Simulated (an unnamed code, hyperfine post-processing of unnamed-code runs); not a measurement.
# Li6CuB4O10: isotropic lines and sites in a paramagnetic 17O spectrum

Calculated values: DFT, PBEsol+U, plane-wave PAW, default files (PAW set soft_2), collinear spin, scalar-relativistic (unnamed code), contact and point-dipole shifts scaled to 320 K with Θ = 0 K (a pure Curie law); spin-only moments, above the ordering temperature.

```cif
data_structure
_symmetry_space_group_name_H-M 'P 1'
_symmetry_Int_Tables_number 1
_cell_length_a 3.3653
_cell_length_b 6.7680
_cell_length_c 9.3662
_cell_angle_alpha 78.805
_cell_angle_beta 89.600
_cell_angle_gamma 86.223
_cell_volume 208.81
loop_
_atom_site_label
_atom_site_type_symbol
_atom_site_fract_x
_atom_site_fract_y
_atom_site_fract_z
_atom_site_occupancy
Cu1 Cu 0.00000 0.00000 0.00000 1
O2 O 0.93710 0.72030 0.44286 1
O3 O 0.06290 0.27970 0.55714 1
O4 O 0.53958 0.39197 0.26631 1
O5 O 0.46042 0.60803 0.73369 1
O6 O 0.69136 0.04367 0.32337 1
O7 O 0.30864 0.95633 0.67663 1
O8 O 0.97240 0.79981 0.18356 1
O9 O 0.02760 0.20019 0.81644 1
O10 O 0.66766 0.21032 0.06896 1
O11 O 0.33234 0.78968 0.93104 1
B12 B 0.87572 0.85326 0.31368 1
B13 B 0.12428 0.14674 0.68632 1
B14 B 0.63030 0.22131 0.21090 1
B15 B 0.36970 0.77869 0.78910 1
Li16 Li 0.48159 0.65783 0.12417 1
Li17 Li 0.51841 0.34217 0.87583 1
Li18 Li 0.03483 0.47917 0.35330 1
Li19 Li 0.96517 0.52083 0.64670 1
Li20 Li 0.57760 0.21192 0.46942 1
Li21 Li 0.42240 0.78808 0.53058 1
```

17O MAS at 2.35 T (13.6 MHz), 40 kHz, 320 K; contact and dipolar shift alone, no orbital or quadrupolar part; lines under 1.5 % of the strongest are left out. NMR lines, with heights relative to the strongest:

```
position (ppm)  intensity
        -123.3        100
         593.9        100
         602.6        100
        6883.9        100
        7468.1        100
```

**Question.** Which lines are isotropic ones rather than spinning sidebands, and which O atoms give them?

Sidebands are spaced by 2948 ppm (the spinning rate over the resonance of 13.6 MHz). An isotropic line need not be the tallest: it is the area-weighted centre of its own family of sidebands, and the one that stays put when the rate is changed. Isotropic shifts: 603 ppm for atom 2 and the 1 atom equivalent to it (no Cu within 3.2 Å), reduced anisotropy 86 ppm; 594 ppm for atom 4 and the 1 atom equivalent to it (no Cu within 3.2 Å), reduced anisotropy 45 ppm; -123 ppm for atom 6 and the 1 atom equivalent to it (no Cu within 3.2 Å), reduced anisotropy 133 ppm; 7468 ppm for atom 8 and the 1 atom equivalent to it (bonded to 1 Cu at 1.98 Å), reduced anisotropy 473 ppm; 6884 ppm for atom 10 and the 1 atom equivalent to it (bonded to 1 Cu at 1.96 Å), reduced anisotropy 464 ppm. The families' total areas stand as 1:1:1:1:1; where areas are equal the match rests on the calculation.

Measured cost: 49 s on 4 threads of Arm Neoverse V2, shared host (unnamed code, SCF and fields at the nuclei, PBEsol+U, spin-polarised, Li6CuB4O10, 21 atoms, k-mesh 7×4×3, cutoff 420 eV).

[Logs are printed without paths, hosts, clocks, repeated set-up lines and the standing remarks that a program may print on its own settings, such as how far it seeks lower states.]

[Hosts, paths, dates, database ids (printed as entryN), source tags and the programs' standing remarks are cut or masked in the printed files.]
